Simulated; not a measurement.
# Grids, density cutoff and precision for a charged defect: V_Ti in BaTiO3 (R3m)

Question: how much does the real-space grids and precision change the (−3/−4) level of V_Ti in BaTiO3 (R3m), and what does each choice cost? Model: a cell of 40 host atoms with 1 Ti taken out.

Calculated with an electronic-structure code; plane-wave PAW DFT; relaxations with PBEsol, then single points with PBEsol, on supercells at fixed charge in a uniform background.

This is a report of a sequence of runs, with most program output left out.

## Step 1: The starting structure

The cell holds 39 atoms: 8 Ba, 24 O and 7 Ti. Cell: a = 7.979 Å, b = 7.979 Å, c = 7.979 Å, α = 89.9°, β = 89.9°, γ = 89.9°. It derives from BaTiO3 (space group R3m). Nearest the centre at fractional (0.256, 0.256, 0.256): O4 at 1.88 Å, O2 at 1.88 Å, O3 at 1.88 Å, O12 at 2.12 Å, O24 at 2.12 Å, O8 at 2.12 Å, Ba35 at 3.39 Å, Ba25 at 3.43 Å. The cell carries charge −4.

Structure file:

```xyz
39
Lattice="5.6352 3.2535 4.6172 -5.6352 3.2535 4.6172 0.0000 -6.5070 4.6172" Properties=species:S:1:pos:R:3 pbc="T T T"
Ba    0.0000    0.0000    0.0031
O    -1.3912    0.8032    4.5230
O     0.0000   -1.6064    4.5230
O     1.3912    0.8032    4.5230
Ba    0.0000   -3.2535    2.3117
Ti    0.0000   -3.2535    5.8508
O    -1.3912   -2.4503    6.8316
O     0.0000   -4.8599    6.8316
O     1.3912   -2.4503    6.8316
Ba   -2.8176    1.6267    2.3117
Ti   -2.8176    1.6267    5.8508
O    -4.2088    2.4299    6.8316
O    -2.8176    0.0204    6.8316
O    -1.4264    2.4299    6.8316
Ba   -2.8176   -1.6267    4.6203
Ti   -2.8176   -1.6267    8.1594
O    -4.2088   -0.8235    9.1402
O    -2.8176   -3.2331    9.1402
O    -1.4264   -0.8235    9.1402
Ba    2.8176    1.6267    2.3117
Ti    2.8176    1.6267    5.8508
O     1.4264    2.4299    6.8316
O     2.8176    0.0204    6.8316
O     4.2088    2.4299    6.8316
Ba    2.8176   -1.6267    4.6203
Ti    2.8176   -1.6267    8.1594
O     1.4264   -0.8235    9.1402
O     2.8176   -3.2331    9.1402
O     4.2088   -0.8235    9.1402
Ba    0.0000    3.2535    4.6203
Ti    0.0000    3.2535    8.1594
O    -1.3912    4.0567    9.1402
O     0.0000    1.6471    9.1402
O     1.3912    4.0567    9.1402
Ba    0.0000    0.0000    6.9289
Ti    0.0000    0.0000   10.4680
O    -1.3912    0.8032   11.4488
O     0.0000   -1.6064   11.4488
O     1.3912    0.8032   11.4488
```

Known beforehand: the electronic dielectric constant, (6.34, 6.34, 6.04), and the static one, (86.50, 86.50, 48.10), computed on the host (DFPT, PBEsol, on the LDA cell), and a cell off the functional's own equilibrium shifts the ionic part.

The cell's shortest repeat is 8.0 Å.

## Step 2: Relaxing both charge states, PBEsol

The study needs fixed structures, so each charge is relaxed once, at one point at (¼, ¼, ¼), from small random displacements that break the symmetry of the site.

qm4.relax/input.yaml reads:

```yaml
crystal:
  lattice:
    - [2.8176009, 1.62674262, 2.30859315]
    - [-2.8176009, 1.62674262, 2.30859315]
    - [0.0, -3.2534853, 2.30859312]
  atoms:
    - { symbol: Ba, position: [0.000451, 0.000451, 0.000451] }
    - { symbol: Ti, position: [0.511453, 0.511453, 0.511453] }
    - { symbol: O, position: [0.488484, 0.982228, 0.488484] }
    - { symbol: O, position: [0.488484, 0.488484, 0.982228] }
    - { symbol: O, position: [0.982228, 0.488484, 0.488484] }
  supercell: [2, 2, 2]
  defects: [{ vacancy: 1 }]
total_charge: -4
basis:
  ecutwfc: 420
  xc_grid: 2
hamiltonian:
  xc: pbesol
  pseudopotentials: { kind: paw, paw: { folder: soft_1 }, xc_functional: pbe }
kpoints:
  mp_grid: { grid: [1, 1, 1], shift: [0.25, 0.25, 0.25] }
scf:
  occupations: { method: fixed }
  max_iter: 60
output:
  forces: true
  charged_corrections:
    epsilon: [6.34, 6.34, 6.04]
    static_epsilon: [86.5, 86.5, 48.1]
    defect_position: [0.255727, 0.255727, 0.255727]
relax:
  f_tol: 0.02
  max_steps: 60
  random_displacement: { amplitude: 0.05, seed: 5823 }
checkpoint:
  write: "../qm4.relax.run"
  compress: false
  write_wavefunctions: true
  write_every: 100000
```

Command:

```
$ dft run input.yaml --threads 4 --pin off --max-ram 17899MiB --backend cpu --events-out ev --progress --plain --runs-dir out
```

It took 30 s on 4 threads of Arm Neoverse V1, shared host; peak memory 0.91 GiB.

Relaxation path:

| step | energy less that of the first step (eV) | largest force component (eV/Å) |
| --- | --- | --- |
| 1 | 0.0000 | 2.9876 |
| 2 | -3.6056 | 1.2549 |
| 3 | -3.8769 | 0.5441 |
| 4 | -4.0572 | 0.0418 |
| 5 | -4.0572 | 0.0416 |
| 6 | -4.0586 | 0.0102 |

The atoms that moved most (Å, from the sites as typed, ahead of the random displacement, the mean shift of all atoms taken out):

| atom | dx | dy | dz | length |
| --- | --- | --- | --- | --- |
| O4 | 0.154 | 0.088 | 0.091 | 0.199 |
| O2 | -0.153 | 0.089 | 0.091 | 0.199 |
| O3 | -0.001 | -0.176 | 0.093 | 0.199 |
| Ba15 | 0.147 | 0.085 | -0.063 | 0.181 |
| Ba30 | 0.000 | -0.169 | -0.062 | 0.180 |
| Ba25 | -0.146 | 0.084 | -0.062 | 0.180 |
| Ba5 | 0.000 | 0.157 | 0.053 | 0.165 |
| Ba35 | 0.000 | 0.000 | -0.165 | 0.165 |

The relaxed structure:

```xyz
39
Lattice="5.6352 3.2535 4.6172 -5.6352 3.2535 4.6172 0.0000 -6.5070 4.6172" Properties=species:S:1:pos:R:3 pbc="T T T"
Ba    0.0011   -0.0069    0.1710
O    -1.5428    0.8854    4.6197
O     0.0006   -1.7892    4.6209
O     1.5461    0.8845    4.6197
Ba    0.0017   -3.1036    2.3697
Ti    0.0017   -3.1887    5.8292
O    -1.4190   -2.4341    6.8774
O     0.0026   -4.7804    6.7312
O     1.4224   -2.4333    6.8767
Ba   -2.6816    1.5421    2.3690
Ti   -2.7540    1.5839    5.8289
O    -4.1328    2.3788    6.7313
O    -2.8107   -0.0245    6.8764
O    -1.3900    2.4361    6.8774
Ba   -2.6693   -1.5489    4.5627
Ti   -2.7855   -1.6160    8.1634
O    -4.1833   -0.8356    9.1412
O    -2.8093   -3.2157    9.1427
O    -1.4088   -0.8206    9.1346
Ba    2.6840    1.5416    2.3692
Ti    2.7568    1.5837    5.8289
O     1.3924    2.4366    6.8770
O     2.8132   -0.0237    6.8773
O     4.1349    2.3804    6.7310
Ba    2.6729   -1.5495    4.5632
Ti    2.7878   -1.6156    8.1639
O     1.4108   -0.8210    9.1347
O     2.8119   -3.2159    9.1419
O     4.1857   -0.8358    9.1422
Ba    0.0013    3.0775    4.5633
Ti    0.0015    3.2108    8.1639
O    -1.3727    4.0316    9.1422
O     0.0016    1.6213    9.1352
O     1.3755    4.0320    9.1415
Ba    0.0012   -0.0072    6.7693
Ti    0.0014   -0.0071   10.4951
O    -1.3938    0.7994   11.4375
O     0.0008   -1.6188   11.4373
O     1.3974    0.7980   11.4378
```

Neighbours of the ideal centre at the end:

| atom | distance (Å) |
| --- | --- |
| O2 | 2.080 |
| O4 | 2.082 |
| O3 | 2.089 |
| O8 | 2.241 |
| O24 | 2.248 |
| O12 | 2.250 |
| Ba35 | 3.227 |
| Ba30 | 3.242 |
| Ba15 | 3.250 |
| Ba25 | 3.254 |

| charge | moment set (μB) | steps | largest displacement (Å) | time |
| --- | --- | --- | --- | --- |
| −4 | 0 | 6 | 0.20 | 30 s |
| −3 | 1 | 10 | 0.22 | 2.1 min |

The relaxation ends 104 meV an atom lower than the displaced start, with a largest force component of 0.010 eV/Å.

## Step 3: First setting: xc grid 1, density cutoff 4×

Exchange and correlation are summed on a grid, and the density has a cutoff of its own. Both cost time, so it pays to know whether the level notices them.

qm4.x1r4auto/input.yaml reads:

```yaml
crystal:
  checkpoint: "../qm4.relax.run"
  host: checkpoint
total_charge: -4
basis:
  ecutwfc: 420
  xc_grid: 1
  ecutrho_ratio: 4
  precision: auto
hamiltonian:
  xc: pbesol
  pseudopotentials: { kind: paw, paw: { folder: soft_1 }, xc_functional: pbe }
kpoints:
  mp_grid: { grid: [1, 1, 1], shift: [0.25, 0.25, 0.25] }
scf:
  occupations: { method: fixed }
  max_iter: 60
output:
  forces: true
  charged_corrections:
    epsilon: [6.34, 6.34, 6.04]
    static_epsilon: [86.5, 86.5, 48.1]
    defect_position: [0.255727, 0.255727, 0.255727]
  eigenvalues: true
checkpoint:
  write: "../qm4.x1r4auto.run"
  compress: false
  write_wavefunctions: false
  write_every: 100000
```

The job ended after 8.9 s (4 threads; peak memory 0.84 GiB; 33 s of CPU time).

Both charges and the host at this setting go to place-levels, which corrects for the image charge and aligns the potentials.

levels.x1r4auto.yaml reads:

```yaml
host:
  run: host.x1r4auto.run
states: [qm4.x1r4auto.run, qm3_M1.x1r4auto.run]
geometry_from:
  qm4.x1r4auto.run: qm4.relax.run
  qm3_M1.x1r4auto.run: qm3_M1.relax.run
  host.x1r4auto.run: host.relax.run
```

Command:

```
$ dft place-levels levels.x1r4auto.yaml -- --threads 4 --pin off --max-ram 17899MiB
```

The job ended after 0.12 s (4 threads).

At this setting the gap is 2.340 eV and (−3/−4) lies 0.152 eV above the valence top.

## Step 4: The other settings

In the defect's inputs only the studied keys change. One input of each further setting:

qm4.x2r4auto/input.yaml, as its differences from qm4.x1r4auto/input.yaml of step 3:

```diff
@@ -6,3 +6,3 @@
   ecutwfc: 420
-  xc_grid: 1
+  xc_grid: 2
   ecutrho_ratio: 4
@@ -25,3 +25,3 @@
 checkpoint:
-  write: "../qm4.x1r4auto.run"
+  write: "../qm4.x2r4auto.run"
   compress: false
```

qm4.x3r4auto/input.yaml, as its differences from qm4.x2r4auto/input.yaml of step 4:

```diff
@@ -6,3 +6,3 @@
   ecutwfc: 420
-  xc_grid: 2
+  xc_grid: 3
   ecutrho_ratio: 4
@@ -25,3 +25,3 @@
 checkpoint:
-  write: "../qm4.x2r4auto.run"
+  write: "../qm4.x3r4auto.run"
   compress: false
```

qm4.x2r6auto/input.yaml, as its differences from qm4.x3r4auto/input.yaml of step 4:

```diff
@@ -6,4 +6,4 @@
   ecutwfc: 420
-  xc_grid: 3
-  ecutrho_ratio: 4
+  xc_grid: 2
+  ecutrho_ratio: 6
   precision: auto
@@ -25,3 +25,3 @@
 checkpoint:
-  write: "../qm4.x3r4auto.run"
+  write: "../qm4.x2r6auto.run"
   compress: false
```

qm4.x2r9auto/input.yaml, as its differences from qm4.x2r6auto/input.yaml of step 4:

```diff
@@ -7,3 +7,3 @@
   xc_grid: 2
-  ecutrho_ratio: 6
+  ecutrho_ratio: 9
   precision: auto
@@ -25,3 +25,3 @@
 checkpoint:
-  write: "../qm4.x2r6auto.run"
+  write: "../qm4.x2r9auto.run"
   compress: false
```

qm4.x2r4f64/input.yaml, as its differences from qm4.x2r9auto/input.yaml of step 4:

```diff
@@ -7,4 +7,4 @@
   xc_grid: 2
-  ecutrho_ratio: 9
-  precision: auto
+  ecutrho_ratio: 4
+  precision: f64
 hamiltonian:
@@ -25,3 +25,3 @@
 checkpoint:
-  write: "../qm4.x2r9auto.run"
+  write: "../qm4.x2r4f64.run"
   compress: false
```

qm4.x1r3auto/input.yaml, as its differences from qm4.x2r4f64/input.yaml of step 4:

```diff
@@ -6,5 +6,5 @@
   ecutwfc: 420
-  xc_grid: 2
-  ecutrho_ratio: 4
-  precision: f64
+  xc_grid: 1
+  ecutrho_ratio: 3
+  precision: auto
 hamiltonian:
@@ -25,3 +25,3 @@
 checkpoint:
-  write: "../qm4.x2r4f64.run"
+  write: "../qm4.x1r3auto.run"
   compress: false
```

## Step 5: Result against cost

Times of the states on 4 threads of Arm Neoverse V1, shared host; the host is run again at each setting:

| real-space grids and precision | gap (eV) | (−3/−4) above the valence top (eV) | under the conduction bottom (eV) | level less that at xc grid 2, density cutoff 9× (meV) | time, both charge states | time, host and placing | peak memory of a state (GiB) |
| --- | --- | --- | --- | --- | --- | --- | --- |
| xc grid 1, density cutoff 4× | 2.340 | 0.152 | 2.187 | 0 | 31 s | 4.2 s | 1.3 |
| xc grid 2, density cutoff 4× | 2.340 | 0.153 | 2.187 | 0 | 34 s | 4.6 s | 1.3 |
| xc grid 3, density cutoff 4× | 2.340 | 0.153 | 2.187 | 0 | 37 s | 4.7 s | 1.4 |
| xc grid 2, density cutoff 6× | 2.340 | 0.152 | 2.188 | -1 | 36 s | 4.7 s | 1.5 |
| xc grid 2, density cutoff 9× | 2.340 | 0.152 | 2.187 | 0 | 38 s | 4.9 s | 1.7 |
| xc grid 2, density cutoff 4×, double precision | 2.340 | 0.153 | 2.187 | 0 | 64 s | 4.7 s | 1.1 |
| xc grid 1, density cutoff 3× | 2.340 | 0.153 | 2.187 | 0 | 32 s | 14 s | 1.2 |

## Step 6: What came out

* (minus 3/minus 4) level, xc grid 1, density cutoff 4×: 0.15 eV
* (minus 3/minus 4) level, xc grid 2, density cutoff 4×: 0.15 eV
* (minus 3/minus 4) level, xc grid 3, density cutoff 4×: 0.15 eV
* (minus 3/minus 4) level, xc grid 2, density cutoff 6×: 0.15 eV
* (minus 3/minus 4) level, xc grid 2, density cutoff 9×: 0.15 eV
* (minus 3/minus 4) level, xc grid 2, density cutoff 4×, double precision: 0.15 eV
* (minus 3/minus 4) level, xc grid 1, density cutoff 3×: 0.15 eV

**Reading.** Over the settings in the table the level spans 0.001 eV; 6 of the 6 other distinct settings kept lie within 0.02 eV of the reference (xc grid 2, density cutoff 9×, 0.15 eV); times on a shared host scatter too much to rank them. Only the charges −4 and −3 were run, each from one start, so (−3/−4) need not be a change between stable states. The host ran in cells of different size at different settings, so its times don't compare. The program calls the alignment of potentials doubtful in this cell, and the corrections (1.35 and 1.62 eV for the two states) enter the level by their difference, 0.26 eV: its value is uncertain, though the differences between settings are less so. What this leaves open: one k-point off the zone centre stands for the whole zone; the images are only 8.0 Å apart; the static dielectric constant is over ten times the electronic one, which points to a soft mode and may be far too large; PBEsol makes the gap too small and tends to spread out bound carriers; spin–orbit coupling, which can matter with heavy atoms, is left out.

[Logs are printed without paths, hosts, clocks, repeated set-up lines and the standing remarks that a program may print on its own settings, such as how far it seeks lower states.]

[Hosts, paths, dates, database ids (printed as entryN), source tags and the programs' standing remarks are cut or masked in the printed files.]

[Where a table of states has a column of steps, it counts the stored structures, which are thinned; the runs took as many ionic steps or more.]

[For some hosts the program warned that the k-mesh of the response run may be too coarse for force constants and the static dielectric constant; such warnings are not shown here.]
